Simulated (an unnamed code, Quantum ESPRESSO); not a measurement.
**MoSe2 (001), 2H: biaxial strain and the free axis**

A thin film takes the in-plane lattice of its substrate and is free along the normal. How do the free axis and the stress follow the misfit? The strained cell has c along the film normal; unstrained it is a = 3.2787 Å, b = 3.2787 Å, c = 12.7269 Å, α = 90.00°, β = 90.00°, γ = 120.00°, with 6 atoms.

Calculated with Quantum ESPRESSO 7.5, PBE-D3(BJ), PseudoDojo 0.4.1 norm-conserving potentials, cutoff 1170 eV, Fermi–Dirac smearing 0.02 eV, k-mesh 10×10×3, no spin polarisation, no spin-orbit coupling.

Relaxed positions at 0 %:

```
atom       x       y       z
  Mo  0.3333  0.6667  0.2500
  Mo  0.6667  0.3333  0.7500
  Se  0.3333  0.6667  0.6184
  Se  0.6667  0.3333  0.1184
  Se  0.3333  0.6667  0.8816
  Se  0.6667  0.3333  0.3816
```

| ε∥ (%) | a (Å) | c (Å) | ε⊥ (%) | σ (GPa, tension positive) |
| --- | --- | --- | --- | --- |
| −3 | 3.1803 | 12.8870 | 1.258 | −7.39 |
| −2 | 3.2131 | 12.8325 | 0.830 | −4.74 |
| −1 | 3.2459 | 12.7788 | 0.408 | −2.28 |
| 0 | 3.2787 | 12.7269 | 0.000 | 0.00 |
| 2 | 3.3442 | 12.6256 | −0.796 | 4.10 |
| 3 | 3.3770 | 12.5773 | −1.175 | 5.93 |

**Question.** A film of this kind shows the reflection with d = c/8 at 2θ = 58.179° (Cu Kα1, λ = 1.5406 Å). What are its in-plane strain and stress?

Least squares with y = y0 + y1 ε + y2 ε² (ε in %) gives ε⊥ = −0.001 + (−0.4058) ε + (0.0047) ε² and σ = 0.01 + (2.217) ε + (−0.082) ε² GPa. The linear terms put the ratio of free to applied strain at −0.406 and the biaxial modulus at 222 GPa.

Bragg's law gives c = 8λ/(2 sin θ) = 12.6753 Å, so ε⊥ = −0.406 %. Solving the quadratic for the root near zero gives ε∥ = 1.01 % and σ = 2.16 GPa. The run was made at +1 % and its stress is 2.12 GPa.

With c as the unique axis, zero normal stress gives ε⊥/ε∥ = −2C13/C33 for relaxed atoms, so 2C13/C33 is about 0.41.

The negative ε² term means that the crystal stiffens in compression and softens in tension.

The same fit over all rows at other levels or in other programs gives the strain ratio = −0.410 with PBE-D3(BJ) (unnamed code) and −0.408 with PBE-D3(BJ) (Quantum ESPRESSO, GBRV).

Wall times in the study that this comes from, which may hold more runs than are used here (PBE-D3(BJ), MoSe2, 6 atoms, k-mesh 10×10×3), on shared hosts:

| program | run | cutoff | hardware | runs | wall time |
| --- | --- | --- | --- | --- | --- |
| unnamed code | cell relaxation | 600 eV | 4 threads of Intel Xeon Platinum 8488C (Sapphire Rapids) | 1 | 16 s |
| unnamed code | cell relaxation and bands | 600 eV | 4 threads of Intel Xeon Platinum 8488C (Sapphire Rapids) | 7 | 10 to 18 s each |

[Logs are printed without paths, hosts, clocks, repeated set-up lines and the standing remarks that a program may print on its own settings, such as how far it seeks lower states.]
